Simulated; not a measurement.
## Collinear magnetic orders of VO

A self-consistent run ends on one state, which hangs on the start. Several orders of VO are therefore started and their energies compared.

Method: LDA with U = 2.56 eV on V d; plane-wave spin-polarised DFT, collinear, default PAW files, self-consistent single point.

In doubt: warnings of the run leave room for a lower electronic state (step 2), so energies may not be the lowest and differences between runs may mislead.

## Step 1: Starting point

Symmetry: R-3m, No. 166, trigonal system. The conventional cell has a = 3.197 Å, b = 3.197 Å, c = 7.181 Å, α = 90.00°, β = 90.00°, γ = 120.00°. V has 6 O at 2.20 Å nearest. Nearest to O lie 6 V at 2.20 Å. Farther neighbours and most contacts between anions are not listed.

## Step 2: Start 1: ferro ++

A self-consistent run from these starting moments shows which magnetic state they lead to.

All moments start parallel, the simplest order.

File input.yaml:

```yaml
crystal:
  lattice:
    - [1.5985415474, 0.9229183927, 4.7872648689]
    - [-1.5985415474, 0.9229183927, 4.7872648689]
    - [0.0, -1.8458367853, 4.7872648689]
  atoms:
    - { symbol: V, position: [0.5, 0.5, 0.5], spin: 2.0 }
    - { symbol: V, position: [0.0, 0.0, 0.0], spin: 2.0 }
    - { symbol: O, position: [0.25000333, 0.25000333, 0.25000333] }
    - { symbol: O, position: [0.74999667, 0.74999667, 0.74999667] }
magnetization:
  spin_polarized: true
kpoints:
  mp_grid: { grid: [12, 12, 12] }
hamiltonian:
  xc: lda
  hubbard: { sites: [{ species: V, l: d, u_eff: 2.56 }] }
scf:
  occupations: { method: fermi_dirac, width: 0.02 }
checkpoint:
  write: ground.run
  compress: false
  write_wavefunctions: false
  write_every: 100000
output:
  write_density: true
  write_potential: true
  elf: true
  volumetric_format: npy
```

Command:

```bash
dft run input.yaml --threads 2 --pin off --max-ram 5120MiB --backend cpu --events-out ev --progress --plain --runs-dir out
```

Numbers of over 12 decimals in the logs are rounded to 6 here.

Log:

```text
Warning: the atoms were moved onto the symmetric positions of the space group found under crystal.symmetry.tolerance 1.0e-5 (fractional; no operation is sought that the atoms, as they stand in a round, miss by more than twice it, and no atom is moved by as much as it), and the run uses the moved positions. Before a round's move an operation carried an atom to 9.56e-5 Å from where it should land, the largest such dist [...]
basis.fft_grid_basis auto: the FFT boxes are laid along the combinations [[1, -1, 0], [0, 1, 0], [0, -1, 1]] of the cell's own vectors, 3.197, 5.131 and 3.197 Å long. The dense box has 24×36×24 points. Along the cell's own vectors, as sized, it would have 36×36×36, 2.25 times as many. Of the 24 symmetry operations that the crystal satisfies within crystal.symmetry.tolerance (time reversal apart; of a slab, those that [...]
V: projections on atomic orbitals take those of the free atom [Ne] 3s2 3p6 3d3 4s2, of charge +0.00 (hamiltonian.pseudopotentials.projection_atoms); the dataset's partial waves leave at most 5.8e-7 of an orbital's norm unspanned inside its sphere
O: projections on atomic orbitals take those of the free atom [He] 2s2 2p4, of charge +0.00 (hamiltonian.pseudopotentials.projection_atoms); the dataset's partial waves leave at most 1.9e-8 of an orbital's norm unspanned inside its sphere
Engine: dft, aarch64-unknown-linux-gnu
Pseudopotentials: kind: paw
Pseudopotential: V, paw, valence charge 13, recommended cutoff 420 eV (normal), V.paw
Pseudopotential: O, paw, valence charge 6, recommended cutoff 420 eV (normal), O.paw
Functional definition: SPW92
  exchange = slater_x
  correlation = pw_c
Crystal: 4 atoms, lattice volume = 42.377 Å³
Basis set: ecut = 420 eV, 861 PW (Γ), FFT grids on a1−a2, a2, −a2+a3
Bands: 26, of which v1, the nominal top of the filled ones, is band 19 counted from 1 (18 counted from 0)
Symmetry: 24 space group operations
Space group: R-3m (ITA 166), of the structure as read, at distance tolerance 3.5e-5 Å
Magnetic group: BNS 166.97 (UNI 1327), of the structure as read, at distance tolerance 3.5e-5 Å
k-points: 189 of 1728
Non-local potential: V, projectors of the file, l = 0: 3, l = 1: 2, l = 2: 3, l = 3: 1
Non-local potential: O, projectors of the file, l = 0: 2, l = 1: 2, l = 2: 1
PAW form: soft (Blöchl's): semilocal exchange-correlation on the pseudo side does not see the compensation charge
PAW frozen core: V, regenerated for the run's functional, and the local potential with it (the file was generated under x = pbe(κ = 0.804, μ = 0.219515), c = pbe(β = 0.066725))
PAW frozen core: O, regenerated for the run's functional, and the local potential with it (the file was generated under x = pbe(κ = 0.804, μ = 0.219515), c = pbe(β = 0.066725))
PAW one-centre angular grid: V, 590 points (default); XC on 64 Gauss nodes
PAW one-centre angular grid: O, 110 points (default); XC on 64 Gauss nodes
Initial density: superposition of atomic densities (chi_scale 0.1, normalization cell, long waves kept (reshape's long-wave potential 0.00 eV rms))
Starting moments: Σ|m| = 4 μB on 2 of 4 sites
Initial wavefunctions: pseudopotential atomic-orbital guess
Functional: x = slater, c = lda
SCF iter   1: F=—  HF=-6828.847296 eV  |F-HF|=—  |Δ(HF+E_count)|=         —  Δρ=1.36e-1 (↑1.36e-1 ↓6.09e-2)  dr2=1.33e1  dr2_m=1.13e0  M=5.478 μB ∫|m|=5.741 μB  β_m=1.00  ethr=3.10e-3  ⟨swp⟩=3.9  Hψ=33604  notcnv=0
preconditioner: auto → Kerker (q_TF=auto, 2.679 Å⁻¹)  [metal: Δε(μ)=0.001 eV  Ē_g=7.980 eV  σ=0.020 eV  W_gap=0.02  n_scr=16 (ndim 8)  ℏωp=26.8 eV  f_vac=0.000  D(μ)=6.35/eV (n_scr^D=102)]
spin=Collinear: Kerker preconditioning applied to the charge; magnetization (m = ρ↑ − ρ↓) channel mixes plain (no charge-response kernel on spin).
SCF iter   2: F=—  HF=-6827.469689 eV  |F-HF|=—  |Δ(HF+E_count)|=    1.38e0  Δρ=4.36e-2 (↑4.36e-2 ↓2.36e-2)  dr2=1.27e0  dr2_m=8.77e-2  M=5.764 μB ∫|m|=5.897 μB  β_m=1.00  ethr=3.10e-3  ⟨swp⟩=2.7  Hψ=21603  notcnv=0  defer=313
SCF iter   3: F=—  HF=-6828.065598 eV  |F-HF|=—  |Δ(HF+E_count)|=   5.96e-1  Δρ=2.94e-2 (↑2.94e-2 ↓1.49e-2)  dr2=3.59e-1  dr2_m=3.10e-2  M=5.852 μB ∫|m|=5.899 μB  β_m=1.00  ethr=3.10e-3  ⟨swp⟩=2.2  Hψ=14301  notcnv=0  defer=328
SCF iter   4: F=—  HF=-6828.521431 eV  |F-HF|=—  |Δ(HF+E_count)|=   4.56e-1  Δρ=1.21e-2 (↑1.21e-2 ↓5.16e-3)  dr2=5.48e-2  dr2_m=1.17e-2  M=5.858 μB ∫|m|=5.860 μB  β_m=0.30  ethr=9.46e-4  ⟨swp⟩=3.3  Hψ=20278  notcnv=0  defer=330
Mixer restart at iter 4: flushing history
spin-set hold released at iteration 4 (site moments contracting): the magnetisation degrees of freedom join the quasi-Newton model from the next iteration; the mixer history was flushed
SCF iter   5: F=—  HF=-6828.838920 eV  |F-HF|=—  |Δ(HF+E_count)|=   3.17e-1  Δρ=5.74e-3 (↑5.74e-3 ↓4.63e-3)  dr2=1.74e-2  dr2_m=3.93e-3  M=5.944 μB ∫|m|=5.945 μB  β_m=0.65  ethr=1.44e-4  ⟨swp⟩=2.3  Hψ=14799  notcnv=0  defer=359
SCF iter   6: F=—  HF=-6829.204839 eV  |F-HF|=—  |Δ(HF+E_count)|=   3.66e-1  Δρ=3.31e-3 (↑3.31e-3 ↓1.11e-3)  dr2=3.57e-3  dr2_m=1.46e-3  M=6.000 μB ∫|m|=6.003 μB  β_m=0.61  ethr=4.58e-5  ⟨swp⟩=3.2  Hψ=16486  notcnv=0  defer=372
SCF iter   7: F=—  HF=-6829.204209 eV  |F-HF|=—  |Δ(HF+E_count)|=   6.30e-4  Δρ=1.18e-3 (↑8.74e-4 ↓1.18e-3)  dr2=2.62e-4  dr2_m=2.79e-4  M=6.000 μB ∫|m|=6.003 μB  β_m=0.74  ethr=9.38e-6  ⟨swp⟩=2.6  Hψ=19704  notcnv=0  defer=419
SCF iter   8: F=—  HF=-6829.204517 eV  |F-HF|=—  |Δ(HF+E_count)|=   3.08e-4  Δρ=6.34e-4 (↑6.34e-4 ↓2.23e-4)  dr2=1.58e-4  dr2_m=5.80e-5  M=6.000 μB ∫|m|=6.003 μB  β_m=0.82  ethr=6.88e-7  ⟨swp⟩=2.0  Hψ=13715  notcnv=0  defer=420
SCF iter   9: F=—  HF=-6829.204521 eV  |F-HF|=—  |Δ(HF+E_count)|=   4.21e-6  Δρ=1.80e-4 (↑1.80e-4 ↓1.26e-4)  dr2=6.65e-6  dr2_m=7.78e-6  M=6.000 μB ∫|m|=6.003 μB  β_m=0.79  ethr=4.15e-7  ⟨swp⟩=2.0  Hψ=12119  notcnv=0  defer=420
SCF iter  10: F=—  HF=-6829.204528 eV  |F-HF|=—  |Δ(HF+E_count)|=   6.12e-6  Δρ=8.06e-5 (↑8.06e-5 ↓3.75e-5)  dr2=1.45e-6  dr2_m=1.17e-6  M=6.000 μB ∫|m|=6.003 μB  β_m=0.90  ethr=1.75e-8  ⟨swp⟩=1.9  Hψ=11963  notcnv=0  defer=421
SCF iter  11: F=-6829.204528 eV  HF=-6829.204528 eV  |F-HF|=1.93e-8  |Δ(HF+E_count)|=   5.14e-7  Δρ=8.19e-6 (↑8.19e-6 ↓8.09e-6)  dr2=4.15e-8  dr2_m=1.35e-8  M=6.000 μB ∫|m|=6.003 μB  ethr=2.63e-10  ⟨swp⟩=3.3  Hψ=32127  notcnv=0
SCF 1 converged in 11 iterations: F = -6829.204528 eV  dr2 = 4.15e-8
  greatest PAW one-centre occupation: 0.999 electrons in one spin orbital (limit 2), on the V atom at site 1 (counted from 0), in its partial waves of l = 0
the search or the solves at the SCF's close seem to have found levels that the self-consistency loop had missed (the run counts 3). By its estimate they hold under 1e-12 electrons; where the run keeps them, the occupations were computed again with them
WARN: an SCF from antiferromagnetic starting moments (-2.74, 2.74, 0.00, 0.00 Bohr magnetons, atom by atom) was not made, by what the run has read of turns of its moments that order reads lower: the deck asks for what bars it, or types moments that do (magnetization.spin_polarized, in the input reference, names some of the keys), or the run goes by scf.lower_state_search: light, the default, which as a rule tries one only behind a close that has lost an order of both signs, or on which an open d or half-filled 4f shell of a PAW file has lost a moment that was set nearer to Hund's than to what is left; [rest of the remark cut]
SCF converged after 11 iterations
Magnetization: 6.0000 μB (22.0000 up, 16.0000 down)
Absolute magnetization: 6.0003 μB (∫|ρ↑−ρ↓|, with the PAW one-centre terms)
Spin contamination: 0.0115 ħ² per cell (⟨S²⟩ above its minimum at these occupations)
Per-site moments (μB) at R_I (Å): [(2.299734, 0.907451), (2.299734, 0.907451), (0.062559, 0.907451), (0.062559, 0.907451)]
Free energy (F): -6829.204528 eV
Harris-Foulkes:  -6829.204528 eV  (|F-HF|=1.93e-8)
Internal energy: -6829.204527 eV  (E = F + TS)
E sigma→0 (E₀):  -6829.204527 eV
Entropy (-TS):   -0.000001 eV (-0.000 meV/atom)
Fermi energy:    14.246618 eV
--- Per-component energies (eV) ---
  E_band       = -314.611633
  E_kinetic    = 1017.841432
  E_local      = -2468.723653  (includes V_loc(G=0)·N_el)
  E_nonlocal   = 32.812131
  E_hartree    = 1051.737100
  E_xc         = -399.574194
  E_vxc        = -511.036434  (∫ρ·V_xc dr)
  E_hubbard    = 1.572855  (on-site DFT+U / exact-exchange correction)
  E_vhub       = -6.178078  (the Hubbard potential's part of the band-sum identity)
  E_paw        = -2426.326819  (= ΣΔE_a)
  E_vpaw       = -482.801712  (= ΣTr[D̂ρ^β])
  E_aug_tail   = 0.005650  (compensation charges beyond the density's cutoff)
  E_ewald      = -3639.435172
  E_core_change = 0.886143  (= ΣΔE_core)
  E_smearing   = -0.000001  (= −TS)
  E_closure    = -0.000000  (closes the sum)
  Σ components = -6829.204528   (vs F -6829.204528, Δ=0.00e0)
--- Band table (eV; the first three rows and the last of 378) ---
  k-point 0 ↑: bands = [... 15 lower, 10.4547, 11.5182, 11.5182, 12.1473, 13.6384, 13.6384, 13.9819, 14.8136, ... 3 higher]
  k-point 1 ↑: bands = [... 15 lower, 10.2211, 11.6527, 11.7717, 12.2866, 13.5325, 13.5947, 13.9186, 15.0620, ... 3 higher]
  k-point 2 ↑: bands = [... 15 lower, 9.7412, 11.7501, 12.2827, 12.6522, 13.3252, 13.4929, 13.7672, 15.4307, ... 3 higher]
  k-point 188 ↓: bands = [... 15 lower, 9.2393, 16.7244, 16.7244, 17.2988, 17.2988, 17.2988, 17.2988, 18.2895, ... 3 higher]
Occupation matrices written to <dir>
```

Elapsed: 13 s, on 2 threads of Arm Neoverse V2, shared host; peak memory 0.65 GiB.

Reading the cycles: dr2 is the Hartree energy of the density residual (eV), the measure of convergence; HF is the Harris–Foulkes estimate of the energy, which meets the free energy F at convergence.

Site moment by atom:

```csv
atom,site moment (μB)
V1,2.30
V2,2.30
O3,0.06
O4,0.06
```

The run ends ferromagnetic, with moments up to 2.30 μB.

Spin density in the ac plane at fractional y = 0.000, with atoms of V within 0.2 Å of it.

Ten even steps from '_' (0.0 e/Å³) to '@' (2.8 e/Å³), each cell a mean:
```
@@##::__________________..++
--++--____________________..
__..::..____________________
______..____________________
____________________________
____________________________
____________________________
____________________________
____________________________
____________________________
____________________....____
..____________________::--::
==..__________________..++##
@@==..__________________--@@
```
Columns run along a (5.1 Å), rows up along c (5.1 Å). Atoms in or near the plane, at fractional coordinates: V at (0.00, 0.00).

Valence density in the ac plane at fractional y = 0.000, with atoms of V within 0.2 Å of it. It is the smooth field of the valence electrons, not physical close to the nuclei.

Values in e/Å³, 14 rows by 14 columns, each cell a mean:
```
14 11  3  0  0  0  0  0  0  0  0  0  1  6
 5  9  6  1  0  0  0  0  0  0  0  0  0  1
 1  3  4  2  0  0  1  1  0  0  0  0  0  0
 0  0  1  1  0  0  0  1  1  1  0  0  0  0
 0  0  0  0  0  0  0  1  1  1  1  0  0  0
 0  0  0  0  0  0  0  0  1  1  1  0  0  0
 0  0  0  1  1  0  0  0  0  1  1  1  0  0
 0  0  0  1  1  1  0  0  0  0  0  1  0  0
 0  0  0  1  1  1  1  0  0  0  0  0  0  0
 0  0  0  0  1  1  1  1  0  0  0  0  0  0
 0  0  0  0  0  1  1  1  0  0  1  2  1  0
 1  0  0  0  0  0  0  0  0  0  1  4  6  3
 5  1  0  0  0  0  0  0  0  0  0  3  9 11
13  5  1  0  0  0  0  0  0  0  0  1  5 14
```
Columns run along a (5.1 Å), rows up along c (5.1 Å). Atoms in or near the plane, at fractional coordinates: V at (0.00, 0.00).

ELF in the ac plane at fractional y = 0.000, with atoms of V within 0.2 Å of it. It is the smooth field of the valence electrons, not physical close to the nuclei.

Ten even steps from '_' (0.09) to '@' (0.78), each cell a mean:
```
@@@@**....::::________..++@@
%%@@%%::__--++==..______..++
::++##++__::##%%++::______..
____::--....**@@@@**::______
..::..______::%%@@@@**::____
..==++==..____==%%@@@@++..__
__--##%%**--____==%%@@%%==__
__..++@@@@%%==____::**##++::
____::**@@@@%%--____..::--::
______::##@@@@**..__..____..
________::**@@%%==__--++::..
--..______::++##++..::##%%**
%%++..______..--==::__++@@@@
@@%%--__________....__::%%@@
```
Columns run along a (5.1 Å), rows up along c (5.1 Å). Atoms in or near the plane, at fractional coordinates: V at (0.00, 0.00).

## Step 3: Order 2, typed as antiferro +−

Opposed moments come next; the k mesh has the same density, so that energies compare.

To compare like with like, the orbital state of the lowest run so far is carried over.

File input.yaml:

```yaml
crystal:
  lattice:
    - [1.5985415474, 0.9229183927, 4.7872648689]
    - [-1.5985415474, 0.9229183927, 4.7872648689]
    - [0.0, -1.8458367853, 4.7872648689]
  atoms:
    - { symbol: V, position: [0.5, 0.5, 0.5], spin: 2.0 }
    - { symbol: V, position: [0.0, 0.0, 0.0], spin: -2.0 }
    - { symbol: O, position: [0.25000333, 0.25000333, 0.25000333] }
    - { symbol: O, position: [0.74999667, 0.74999667, 0.74999667] }
magnetization:
  spin_polarized: true
kpoints:
  mp_grid: { grid: [12, 12, 12] }
hamiltonian:
  xc: lda
  hubbard:
    occupation_matrices:
      a0_more:
        matrix:
          - [0.9896, 0.0, 0.0, 0.0, 0.0]
          - [0.0, 0.4721, 0.0, 0.0, 0.4073]
          - [0.0, 0.0, 0.4721, 0.4073, 0.0]
          - [0.0, 0.0, 0.4073, 0.673, 0.0]
          - [0.0, 0.4073, 0.0, 0.0, 0.673]
      a0_less:
        matrix:
          - [0.0413, 0.0, 0.0, 0.0, 0.0]
          - [0.0, 0.0895, 0.0, 0.0, -0.0365]
          - [0.0, 0.0, 0.0895, -0.0365, 0.0]
          - [0.0, 0.0, -0.0365, 0.071, 0.0]
          - [0.0, -0.0365, 0.0, 0.0, 0.071]
      a1_more:
        matrix:
          - [0.9896, 0.0, 0.0, 0.0, 0.0]
          - [0.0, 0.4721, 0.0, 0.0, 0.4073]
          - [0.0, 0.0, 0.4721, 0.4073, 0.0]
          - [0.0, 0.0, 0.4073, 0.673, 0.0]
          - [0.0, 0.4073, 0.0, 0.0, 0.673]
      a1_less:
        matrix:
          - [0.0413, 0.0, 0.0, 0.0, 0.0]
          - [0.0, 0.0895, 0.0, 0.0, -0.0365]
          - [0.0, 0.0, 0.0895, -0.0365, 0.0]
          - [0.0, 0.0, -0.0365, 0.071, 0.0]
          - [0.0, -0.0365, 0.0, 0.0, 0.071]
    sites:
      - { site: 0, l: d, u_eff: 2.56, starting_ns: [{ spin: up, occupation_matrix: a0_more }, { spin: down, occupation_matrix: a0_less }] }
      - { site: 1, l: d, u_eff: 2.56, starting_ns: [{ spin: up, occupation_matrix: a1_less }, { spin: down, occupation_matrix: a1_more }] }
scf:
  occupations: { method: fermi_dirac, width: 0.02 }
  lower_state_search: "off"
checkpoint:
  write: ground.run
  compress: false
  write_wavefunctions: false
  write_every: 100000
```

Log:

```text
[...]
Crystal: 4 atoms, lattice volume = 42.377 Å³
Basis set: ecut = 420 eV, 861 PW (Γ), FFT grids on a1−a3, a2−a3, a3
Bands: 26, of which v1, the nominal top of the filled ones, is band 19 counted from 1 (18 counted from 0)
Symmetry: 12 space group operations
[...]
k-points: 189 of 1728
[...]
Starting moments: Σ|m| = 4 μB on 2 of 4 sites
[...]
SCF iter   1: F=—  HF=-6831.002762 eV  |F-HF|=—  |Δ(HF+E_count)|=         —  Δρ=1.01e-1 (↑1.01e-1 ↓1.01e-1)  dr2=9.78e0  dr2_m=1.39e0  M=0.000 μB ∫|m|=5.619 μB  β_m=1.00  ethr=3.10e-3  ⟨swp⟩=3.8  Hψ=34487  notcnv=0
[...]
SCF iter  17: F=-6829.893428 eV  HF=-6829.893428 eV  |F-HF|=3.64e-11  |Δ(HF+E_count)|=   1.20e-9  Δρ=6.07e-7 (↑3.57e-7 ↓6.07e-7)  dr2=8.43e-11  dr2_m=8.02e-11  M=0.000 μB ∫|m|=5.541 μB  ethr=8.06e-12  ⟨swp⟩=1.0  Hψ=25026  notcnv=0
SCF 1 converged in 17 iterations: F = -6829.893428 eV  dr2 = 8.43e-11
[...]
SCF converged after 17 iterations
an eigenvalue changed by more than its tolerance at an iteration that met the thresholds in force, so the SCF went on 1 time: the last check found none over its tolerance
Magnetization: 0.0000 μB (19.0000 up, 19.0000 down)
Absolute magnetization: 5.5384 μB (∫|ρ↑−ρ↓|, with the PAW one-centre terms)
[...]
Per-site moments (μB) at R_I (Å): [(2.203975, 0.907462), (-2.203927, 0.907441), (-7.949570943336974e-6, 0.907441), (-7.949570942961565e-6, 0.907441)]
Free energy (F): -6829.893428 eV
[...]
Internal energy: -6829.893428 eV  (E = F + TS)
E sigma→0 (E₀):  -6829.893428 eV
Fermi energy:    14.397790 eV
[...]
--- Specified on-site occupations, and those of the state reported ---
  electrons in the specified blocks: 7.2842 specified, 7.3193 found
  site 0 (l=d) ↑: largest change of an orbital's occupation 0.0281; electrons 3.2798 specified, 3.2223 found; spectral distance 0.0419
  site 1 (l=d) ↓: largest change of an orbital's occupation 0.0281; electrons 3.2798 specified, 3.2223 found; spectral distance 0.0419
[...]
Occupation matrices written to <dir>
```

Run time: 15 s. Hardware: 2 threads; peak memory 0.62 GiB; 30 s of CPU time.

Site moment by atom:

```
atom  site moment (μB)
  V1              2.20
  V2             -2.20
  O3              0.00
  O4              0.00
```

The run ends antiferromagnetic, with moments up to 2.20 μB, 172 meV an atom below the first run in free energy.

[end of part 1 of 2]

[Logs and program files are shortened in this print: banners, set-up blocks, solver, clock and traceback lines can be left out without a mark of their own.]

[Logs are printed without paths, hosts, clocks, repeated set-up lines and the standing remarks that a program may print on its own settings, such as how far it seeks lower states.]

[Hosts, paths, dates, database ids (printed as entryN), source tags and the programs' standing remarks are cut or masked in the printed files.]

[Where a cell is said to come from a database of computed structures, the database is the Materials Project.]
